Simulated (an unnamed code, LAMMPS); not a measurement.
# Which site? N in place of O in glassy 48CaO-52Al2O3 (mol %) (117 atoms)

At which site of glassy 48CaO-52Al2O3 (mol %) (117 atoms) does N in place of O cost least, and what about the site decides it?

Program: the unnamed code. Level of theory: Kohn-Sham DFT, PBE, PAW (set soft_2), plane waves. Results are calculated unless marked as measured.

## 1. Starting point

The cell holds 117 atoms: 16 Ca, 34 Al and 67 O. Cell: a = 10.992 Å, b = 10.992 Å, c = 10.992 Å, α = 90.0°, β = 90.0°, γ = 90.0°. 117 atoms (16 Ca, 34 Al, 67 O) placed at random at 3.19 g/cm³, melted at 4000 K for 10 ps at fixed volume with the Morse and Coulomb pair potential with partial charges (Pedone, Malavasi, Menziani, Cormack and Segre, J. Phys. Chem. B 110, 11780 (2006)). Quenched from 4000 K to 300 K at 30 K/ps and fixed volume, held 10 ps at zero pressure.

What the set-up can't give: The quench rate of 30 K/ps is many orders above laboratory rates, so the cell is likely richer in defects and strain than a real sample. The network of bonds at the start is that of the classical potential that made the cell, and needn't be the one that DFT or experiment would give. Only the Γ point is sampled, in a cell whose shortest periodic width is 11 Å.

## 2. Single point at the start

The forces at the start show how far the geometry lies from a minimum of this functional.

The input, input.yaml:

```yaml
crystal:
  lattice:
    - [10.99194, 0.0, 0.0]
    - [0.0, 10.99194, 0.0]
    - [0.0, 0.0, 10.99194]
  atoms:
    - { symbol: Ca, position: [0.80982, 0.75066, 0.9516] }
    - { symbol: Ca, position: [0.63972, 0.0193, 0.95338] }
    - { symbol: Ca, position: [0.64855, 0.93562, 0.25021] }
    - { symbol: Ca, position: [0.75478, 0.2179, 0.389] }
    - { symbol: Ca, position: [0.34067, 0.10269, 0.03077] }
    - { symbol: Ca, position: [0.16733, 0.946, 0.44441] }
    - { symbol: Ca, position: [0.04274, 0.01511, 0.02344] }
    - { symbol: Ca, position: [0.35617, 0.40061, 0.23201] }
    - { symbol: Ca, position: [0.62062, 0.52676, 0.80328] }
    - { symbol: Ca, position: [0.10406, 0.50372, 0.92033] }
    - { symbol: Ca, position: [0.39585, 0.14116, 0.70088] }
    - { symbol: Ca, position: [0.87149, 0.05605, 0.7909] }
    - { symbol: Ca, position: [0.1433, 0.67521, 0.45606] }
    - { symbol: Ca, position: [0.86392, 0.32324, 0.83287] }
    - { symbol: Ca, position: [0.25367, 0.92232, 0.81247] }
    - { symbol: Ca, position: [0.37444, 0.56174, 0.03545] }
    - { symbol: Al, position: [0.14443, 0.62683, 0.21076] }
    - { symbol: Al, position: [0.26034, 0.8542, 0.17479] }
    - { symbol: Al, position: [0.4797, 0.43655, 0.50935] }
    - { symbol: Al, position: [0.88513, 0.9608, 0.47502] }
    - { symbol: Al, position: [0.11039, 0.77448, 0.97725] }
    - { symbol: Al, position: [0.84414, 0.47249, 0.04561] }
    - { symbol: Al, position: [0.50928, 0.80541, 0.7891] }
    - { symbol: Al, position: [0.9005, 0.57169, 0.68126] }
    - { symbol: Al, position: [0.11848, 0.44112, 0.62696] }
    - { symbol: Al, position: [0.01621, 0.83332, 0.72271] }
    - { symbol: Al, position: [0.81676, 0.20167, 0.11113] }
    - { symbol: Al, position: [0.66088, 0.27003, 0.63912] }
    - { symbol: Al, position: [0.5566, 0.18857, 0.19491] }
    - { symbol: Al, position: [0.60548, 0.72594, 0.50474] }
    - { symbol: Al, position: [0.98029, 0.83546, 0.22969] }
    - { symbol: Al, position: [0.96626, 0.21954, 0.56656] }
    - { symbol: Al, position: [0.98382, 0.43226, 0.28204] }
    - { symbol: Al, position: [0.76406, 0.46915, 0.48638] }
    - { symbol: Al, position: [0.55726, 0.29675, 0.93076] }
    - { symbol: Al, position: [0.20136, 0.30365, 0.41375] }
    - { symbol: Al, position: [0.25968, 0.65853, 0.72965] }
    - { symbol: Al, position: [0.35673, 0.39502, 0.77221] }
    - { symbol: Al, position: [0.34917, 0.08898, 0.33117] }
    - { symbol: Al, position: [0.05508, 0.13481, 0.27217] }
    - { symbol: Al, position: [0.38497, 0.84366, 0.56007] }
    - { symbol: Al, position: [0.41722, 0.67253, 0.31789] }
    - { symbol: Al, position: [0.76067, 0.8104, 0.68788] }
    - { symbol: Al, position: [0.58316, 0.01507, 0.50042] }
    - { symbol: Al, position: [0.8733, 0.7052, 0.43148] }
    - { symbol: Al, position: [0.62769, 0.45586, 0.1465] }
    - { symbol: Al, position: [0.13554, 0.23075, 0.81232] }
    - { symbol: Al, position: [0.69906, 0.66756, 0.25108] }
    - { symbol: Al, position: [0.11418, 0.31368, 0.08558] }
    - { symbol: Al, position: [0.50469, 0.80312, 0.0692] }
    - { symbol: O, position: [0.74611, 0.59745, 0.38927] }
    - { symbol: O, position: [0.21068, 0.56585, 0.61312] }
    - { symbol: O, position: [0.50032, 0.05954, 0.37372] }
    - { symbol: O, position: [0.33435, 0.77574, 0.43584] }
    - { symbol: O, position: [0.97157, 0.84151, 0.41962] }
    - { symbol: O, position: [0.57996, 0.75198, 0.33604] }
    - { symbol: O, position: [0.77369, 0.33351, 0.04173] }
    - { symbol: O, position: [0.54873, 0.86955, 0.54809] }
    - { symbol: O, position: [0.0846, 0.32428, 0.52595] }
    - { symbol: O, position: [0.70741, 0.12634, 0.19641] }
    - { symbol: O, position: [0.65189, 0.76855, 0.0961] }
    - { symbol: O, position: [0.20195, 0.14881, 0.37655] }
    - { symbol: O, position: [0.82736, 0.53233, 0.90646] }
    - { symbol: O, position: [0.22397, 0.11026, 0.8492] }
    - { symbol: O, position: [0.41601, 0.2901, 0.87097] }
    - { symbol: O, position: [0.38095, 0.75336, 0.16717] }
    - { symbol: O, position: [0.98582, 0.45069, 0.09826] }
    - { symbol: O, position: [0.32519, 0.5429, 0.8218] }
    - { symbol: O, position: [0.3711, 0.77103, 0.69818] }
    - { symbol: O, position: [0.54895, 0.19473, 0.03897] }
    - { symbol: O, position: [0.01751, 0.58171, 0.2987] }
    - { symbol: O, position: [0.14616, 0.16525, 0.12144] }
    - { symbol: O, position: [0.51207, 0.55516, 0.21376] }
    - { symbol: O, position: [0.15361, 0.64541, 0.05951] }
    - { symbol: O, position: [0.29519, 0.97354, 0.25051] }
    - { symbol: O, position: [0.46771, 0.39333, 0.66098] }
    - { symbol: O, position: [0.81564, 0.24167, 0.61095] }
    - { symbol: O, position: [0.77298, 0.49747, 0.64829] }
    [... 33 atom lines left out ...]
    - { symbol: O, position: [0.21576, 0.88378, 0.0239] }
    - { symbol: O, position: [0.5881, 0.12992, 0.60591] }
    - { symbol: O, position: [0.14181, 0.71414, 0.82218] }
    - { symbol: O, position: [0.55384, 0.44203, 0.99991] }
    - { symbol: O, position: [0.96484, 0.10142, 0.44551] }
    - { symbol: O, position: [0.34258, 0.36489, 0.4498] }
kpoints:
  mp_grid: { grid: [1, 1, 1] }
hamiltonian:
  xc: pbe
scf:
  occupations: { method: gaussian, width: 0.025 }
output:
  forces: true
```

Run with:

```sh
> dft run input.yaml --threads 4 --pin off --max-ram 8192MiB --backend cpu --events-out ev --progress --plain --runs-dir out
```

Numbers of over 12 decimals in the logs are rounded to 6 here.

Log:

```text
[...]
Pseudopotentials: kind: paw
Pseudopotential: Ca, paw, valence charge 10, recommended cutoff 420 eV (normal), Ca.paw
Pseudopotential: Al, paw, valence charge 3, recommended cutoff 420 eV (normal), Al.paw
Pseudopotential: O, paw, valence charge 6, recommended cutoff 420 eV (normal), O.paw
[... 5 lines on functional and potentials left out ...]
Crystal: 117 atoms, lattice volume = 1328.076 Å³
Basis set: ecut = 420 eV, 25821 PW (Γ), exchange–correlation on 150×150×150 points (8 copies of the dense FFT grid, shifted against one another)
Bands: 449, of which v1, the nominal top of the filled ones, is band 332 counted from 1 (331 counted from 0)
Symmetry: 1 space group operations
Space group: P1 (ITA 1), of the structure as read, at distance tolerance 1.1e-4 Å
k-points: 1
[... 7 lines on functional and potentials left out ...]
Initial density: superposition of atomic densities (neutral atoms: chi_scale 0, normalization atom), corrected by the library's trained network
Initial wavefunctions: pseudopotential atomic-orbital guess
[...]
SCF iter   1: F=—  HF=-85526.987631 eV  |F-HF|=—  |Δ(HF+E_count)|=         —  Δρ=2.25e-3  dr2=1.06e-1  ethr=1.77e-3  ⟨swp⟩=6.0  Hψ=1942  notcnv=0  defer=104
preconditioner: auto → Resta (q_TF=auto, 2.431 Å⁻¹)  ε∞=3.7  [insulator: Δε(μ)=3.574 eV  Ē_g=15.588 eV  σ=0.025 eV  W_gap=1.00  n_scr=340 (ndim 8)  ℏωp=25.6 eV  f_vac=0.022  D(μ)=0.00/eV (n_scr^D=0)  ε∞_Penn≈3.7]
SCF iter   2: F=—  HF=-85526.965136 eV  |F-HF|=—  |Δ(HF+E_count)|=   2.25e-2  Δρ=1.20e-3  dr2=2.41e-2  ethr=1.59e-5  ⟨swp⟩=2.0  Hψ=789  notcnv=0  defer=113
SCF iter   3: F=—  HF=-85526.966868 eV  |F-HF|=—  |Δ(HF+E_count)|=   1.73e-3  Δρ=5.45e-4  dr2=6.77e-3  ethr=3.64e-6  ⟨swp⟩=2.0  Hψ=548  notcnv=0  defer=49
automatic band count: iteration 3 solves 385 bands in place of 449: the levels show a gap, and the empty bands left out lie too high to hold charge; the band table lists the bands solved (type scf.n_extra_bands for more)
SCF iter   4: F=—  HF=-85526.966528 eV  |F-HF|=—  |Δ(HF+E_count)|=   3.39e-4  Δρ=1.77e-4  dr2=4.19e-4  ethr=1.02e-6  ⟨swp⟩=2.0  Hψ=545  notcnv=0  defer=49
SCF iter   5: F=—  HF=-85526.966564 eV  |F-HF|=—  |Δ(HF+E_count)|=   3.51e-5  Δρ=1.01e-4  dr2=1.12e-4  ethr=6.31e-8  ⟨swp⟩=2.0  Hψ=556  notcnv=0  defer=49
SCF iter   6: F=—  HF=-85526.966564 eV  |F-HF|=—  |Δ(HF+E_count)|=   7.36e-7  Δρ=2.59e-5  dr2=8.02e-6  ethr=1.69e-8  ⟨swp⟩=2.0  Hψ=560  notcnv=0  defer=49
SCF iter   7: F=—  HF=-85526.963749 eV  |F-HF|=—  |Δ(HF+E_count)|=   2.81e-3  Δρ=1.33e-5  dr2=1.71e-6  ethr=1.21e-9  ⟨swp⟩=2.0  Hψ=717  notcnv=0  defer=49
SCF iter   8: F=—  HF=-85526.963750 eV  |F-HF|=—  |Δ(HF+E_count)|=   7.84e-7  Δρ=5.77e-6  dr2=3.70e-7  ethr=2.57e-10  ⟨swp⟩=2.0  Hψ=602  notcnv=0  defer=49
SCF iter   9: F=-85526.963750 eV  HF=-85526.963750 eV  |F-HF|=7.77e-9  |Δ(HF+E_count)|=   1.96e-7  Δρ=2.11e-6  dr2=5.24e-8  ethr=1.51e-11  ⟨swp⟩=4.0  Hψ=1253  notcnv=0
SCF 1 converged in 9 iterations: F = -85526.963750 eV  dr2 = 5.24e-8
[...]
SCF converged after 9 iterations
Free energy (F): -85526.963750 eV
Harris-Foulkes:  -85526.963750 eV  (|F-HF|=7.77e-9)
Internal energy: -85526.963750 eV  (E = F + TS)
E sigma→0 (E₀):  -85526.963750 eV
Fermi energy:    8.554755 eV
--- Per-component energies (eV) ---
[...]
Σ components = -85526.963750   (vs F -85526.963750, Δ=0.00e0)
--- Forces (eV/Å), atoms counted from 1 ---
  atom   1  Ca    -0.24064154    -0.01885442     0.18465707
  atom   2  Ca    -0.96543548    -0.02127954    -0.24137975
  atom   3  Ca     0.20870558    -0.78607377     0.27900000
  atom   4  Ca     0.08682355    -0.04650484    -0.89360340
[...]
atom 117  O      0.57332633     0.04355797    -0.57785838
  max |Σ_I F_I| component: 1.13e-4 eV/Å
```

The job ended after 16 s (4 threads of Arm Neoverse V1, shared host; peak memory 1.8 GiB).

Reading the cycles: dr2 is the Hartree energy of the density residual (eV), the measure of convergence; HF is the Harris–Foulkes estimate of the energy, which meets the free energy F at convergence.

The r.m.s. force at the start is 0.98 eV/Å.

## 3. Relaxation

The atoms are relaxed in the fixed cell, aiming at the force tolerance of the input.

The input, input.yaml:

```yaml
crystal:
  lattice:
    - [10.99194, 0.0, 0.0]
    - [0.0, 10.99194, 0.0]
    - [0.0, 0.0, 10.99194]
  atoms:
    [... the 117 atom lines of step 2 ...]
kpoints:
  mp_grid: { grid: [1, 1, 1] }
hamiltonian:
  xc: pbe
scf:
  occupations: { method: gaussian, width: 0.025 }
output:
  forces: true
relax:
  f_tol: 0.05
  max_steps: 120
```

Log:

```text
[...]
Crystal: 117 atoms, lattice volume = 1328.076 Å³
Basis set: ecut = 420 eV, 25821 PW (Γ), exchange–correlation on 150×150×150 points (8 copies of the dense FFT grid, shifted against one another)
Bands: 449, of which v1, the nominal top of the filled ones, is band 332 counted from 1 (331 counted from 0)
Symmetry: 1 space group operations
[...]
k-points: 1
[...]
SCF iter   1: F=—  HF=-85526.987631 eV  |F-HF|=—  |Δ(HF+E_count)|=         —  Δρ=2.25e-3  dr2=1.06e-1  ethr=1.77e-3  ⟨swp⟩=6.0  Hψ=1942  notcnv=0  defer=104
[...]
SCF iter   5: F=—  HF=-85526.963737 eV  |F-HF|=—  |Δ(HF+E_count)|=   2.98e-5  Δρ=1.01e-4  dr2=1.13e-4  ethr=6.31e-8  ⟨swp⟩=2.0  Hψ=556  notcnv=0  defer=113
SCF iter   6: F=-85526.963747 eV  HF=-85526.963746 eV  |F-HF|=1.44e-6  |Δ(HF+E_count)|=   8.31e-6  Δρ=2.61e-5  dr2=8.19e-6  ethr=9.41e-9  ⟨swp⟩=2.0  Hψ=1329  notcnv=0
SCF 1 converged in 6 iterations: F = -85526.963747 eV  dr2 = 8.19e-6
[...]
relax step   1: F+E_penalty+E_count = -85526.96374711 eV  Δ(F+E_penalty+E_count) = +0.000e0 eV  max|allowed force component| = 3.318e0 eV/Å  Δτ_max = 0.0000 Å  (6 SCF iters, dr2 threshold 6.25e-5 eV, accepted)
[...]
relax step   2: F+E_penalty+E_count = -85531.90140562 eV  Δ(F+E_penalty+E_count) = -4.938e0 eV  max|allowed force component| = 1.984e0 eV/Å  Δτ_max = 0.1924 Å  (7 SCF iters, dr2 threshold 1.00e-4 eV, accepted)
[...]
relax step   3: F+E_penalty+E_count = -85534.31948164 eV  Δ(F+E_penalty+E_count) = -2.418e0 eV  max|allowed force component| = 6.206e-1 eV/Å  Δτ_max = 0.2000 Å  (7 SCF iters, dr2 threshold 1.00e-4 eV, accepted)
relax step   4: F+E_penalty+E_count = -85534.88339622 eV  Δ(F+E_penalty+E_count) = -5.639e-1 eV  max|allowed force component| = 2.101e-1 eV/Å  Δτ_max = 0.2000 Å  (7 SCF iters, dr2 threshold 3.77e-5 eV, accepted)
relax step   5: F+E_penalty+E_count = -85535.01693960 eV  Δ(F+E_penalty+E_count) = -1.335e-1 eV  max|allowed force component| = 1.849e-1 eV/Å  Δτ_max = 0.2000 Å  (8 SCF iters, dr2 threshold 4.32e-6 eV, accepted)
relax step   6: F+E_penalty+E_count = -85535.05147713 eV  Δ(F+E_penalty+E_count) = -3.454e-2 eV  max|allowed force component| = 1.380e-1 eV/Å  Δτ_max = 0.0351 Å  (7 SCF iters, dr2 threshold 3.92e-6 eV, accepted)
relax step   7: F+E_penalty+E_count = -85535.01547560 eV  Δ(F+E_penalty+E_count) = +3.600e-2 eV  max|allowed force component| = 4.656e-1 eV/Å  Δτ_max = 0.2000 Å  (7 SCF iters, dr2 threshold 1.06e-5 eV, rejected (line search))
relax step   8: F+E_penalty+E_count = -85535.07896911 eV  Δ(F+E_penalty+E_count) = -2.749e-2 eV  max|allowed force component| = 1.070e-1 eV/Å  Δτ_max = 0.0810 Å  (9 SCF iters, accepted)
relax step   9: F+E_penalty+E_count = -85535.08709752 eV  Δ(F+E_penalty+E_count) = -8.128e-3 eV  max|allowed force component| = 7.818e-2 eV/Å  Δτ_max = 0.0626 Å  (7 SCF iters, dr2 threshold 6.38e-6 eV, accepted)
relax step  10: F+E_penalty+E_count = -85535.08806104 eV  Δ(F+E_penalty+E_count) = -9.635e-4 eV  max|allowed force component| = 1.024e-1 eV/Å  Δτ_max = 0.1392 Å  (7 SCF iters, dr2 threshold 3.27e-6 eV, accepted)
relax step  11: F+E_penalty+E_count = -85535.09491256 eV  Δ(F+E_penalty+E_count) = -6.852e-3 eV  max|allowed force component| = 1.288e-1 eV/Å  Δτ_max = 0.0332 Å  (6 SCF iters, dr2 threshold 5.60e-6 eV, accepted)
relax step  12: F+E_penalty+E_count = -85535.10021932 eV  Δ(F+E_penalty+E_count) = -5.307e-3 eV  max|allowed force component| = 2.457e-1 eV/Å  Δτ_max = 0.1668 Å  (7 SCF iters, dr2 threshold 1.66e-5 eV, accepted)
relax step  13: F+E_penalty+E_count = -85535.13300710 eV  Δ(F+E_penalty+E_count) = -3.279e-2 eV  max|allowed force component| = 1.981e-1 eV/Å  Δτ_max = 0.2000 Å  (7 SCF iters, dr2 threshold 6.04e-5 eV, accepted)
relax step  14: F+E_penalty+E_count = -85535.14969233 eV  Δ(F+E_penalty+E_count) = -1.669e-2 eV  max|allowed force component| = 1.445e-1 eV/Å  Δτ_max = 0.0481 Å  (5 SCF iters, dr2 threshold 2.55e-5 eV, accepted)
relax step  15: F+E_penalty+E_count = -85535.19462366 eV  Δ(F+E_penalty+E_count) = -4.493e-2 eV  max|allowed force component| = 8.615e-2 eV/Å  Δτ_max = 0.2000 Å  (7 SCF iters, dr2 threshold 1.11e-5 eV, accepted)
relax step  16: F+E_penalty+E_count = -85535.18648056 eV  Δ(F+E_penalty+E_count) = +8.143e-3 eV  max|allowed force component| = 3.206e-1 eV/Å  Δτ_max = 0.1950 Å  (8 SCF iters, dr2 threshold 2.64e-6 eV, rejected (line search))
relax step  17: F+E_penalty+E_count = -85535.22622371 eV  Δ(F+E_penalty+E_count) = -3.160e-2 eV  max|allowed force component| = 4.578e-2 eV/Å  Δτ_max = 0.0975 Å  (9 SCF iters, accepted)
relax step  18: F+E_penalty+E_count = -85535.24364004 eV  Δ(F+E_penalty+E_count) = -1.742e-2 eV  max|allowed force component| = 7.035e-2 eV/Å  Δτ_max = 0.0992 Å  (9 SCF iters, accepted)
relax step  19: F+E_penalty+E_count = -85535.27558281 eV  Δ(F+E_penalty+E_count) = -3.194e-2 eV  max|allowed force component| = 8.481e-2 eV/Å  Δτ_max = 0.1500 Å  (10 SCF iters, accepted)
relax step  20: F+E_penalty+E_count = -85535.27985432 eV  Δ(F+E_penalty+E_count) = -4.272e-3 eV  max|allowed force component| = 1.457e-1 eV/Å  Δτ_max = 0.0913 Å  (7 SCF iters, dr2 threshold 7.19e-6 eV, accepted)
relax step  21: F+E_penalty+E_count = -85535.29151343 eV  Δ(F+E_penalty+E_count) = -1.166e-2 eV  max|allowed force component| = 8.202e-2 eV/Å  Δτ_max = 0.0406 Å  (5 SCF iters, dr2 threshold 2.12e-5 eV, accepted)
relax step  22: F+E_penalty+E_count = -85535.27325741 eV  Δ(F+E_penalty+E_count) = +1.826e-2 eV  max|allowed force component| = 2.163e-1 eV/Å  Δτ_max = 0.2000 Å  (9 SCF iters, rejected (line search))
relax step  23: F+E_penalty+E_count = -85535.30468454 eV  Δ(F+E_penalty+E_count) = -1.317e-2 eV  max|allowed force component| = 5.949e-2 eV/Å  Δτ_max = 0.0955 Å  (9 SCF iters, accepted)
[...]
relax step  24: F+E_penalty+E_count = -85535.30938548 eV  Δ(F+E_penalty+E_count) = -4.701e-3 eV  max|allowed force component| = 4.461e-2 eV/Å  Δτ_max = 0.0588 Å  (9 SCF iters, accepted)
SCF converged after 9 iterations
Free energy (F): -85535.309385 eV
[...]
Internal energy: -85535.309385 eV  (E = F + TS)
E sigma→0 (E₀):  -85535.309385 eV
Fermi energy:    8.379188 eV
[...]
Σ components = -85535.309385   (vs F -85535.309385, Δ=0.00e0)
--- Forces (eV/Å), atoms counted from 1 ---
  atom   1  Ca     0.00283675     0.00295536    -0.00732667
  atom   2  Ca    -0.02162632    -0.00906901    -0.00569744
  atom   3  Ca    -0.02029607     0.01235539    -0.00026494
  atom   4  Ca     0.00724562    -0.01591491     0.00062523
[...]
atom 117  O     -0.00133363     0.00269788     0.00257637
  max |Σ_I F_I| component: 3.68e-4 eV/Å
--- Relaxed structure (24 steps of the walk, 21 accepted, 0 SCFs on fresh bases) ---
  F+E_penalty+E_count = -85535.30938548 eV   max|allowed force component| = 4.461e-2 eV/Å
  atoms:
    - { symbol: Ca, position: [0.805014, 0.742059, 0.957434] }
    - { symbol: Ca, position: [0.632423, 0.022428, 0.940740] }
    - { symbol: Ca, position: [0.681221, 0.929594, 0.251069] }
    - { symbol: Ca, position: [0.730497, 0.221903, 0.360273] }
[...]
- { symbol: O, position: [0.351649, 0.376017, 0.448233] }
```

Run time: 5.5 min. Hardware: 4 threads; peak memory 1.8 GiB; 21 min of CPU time.

The relaxation converged after 24 steps, 8.35 eV below its start, with a largest force component of 0.045 eV/Å.

[end of part 1 of 2]

[Logs are printed without paths, hosts, clocks, repeated set-up lines and the standing remarks that a program may print on its own settings, such as how far it seeks lower states.]

[Hosts, paths, dates, database ids (printed as entryN), source tags and the programs' standing remarks are cut or masked in the printed files.]
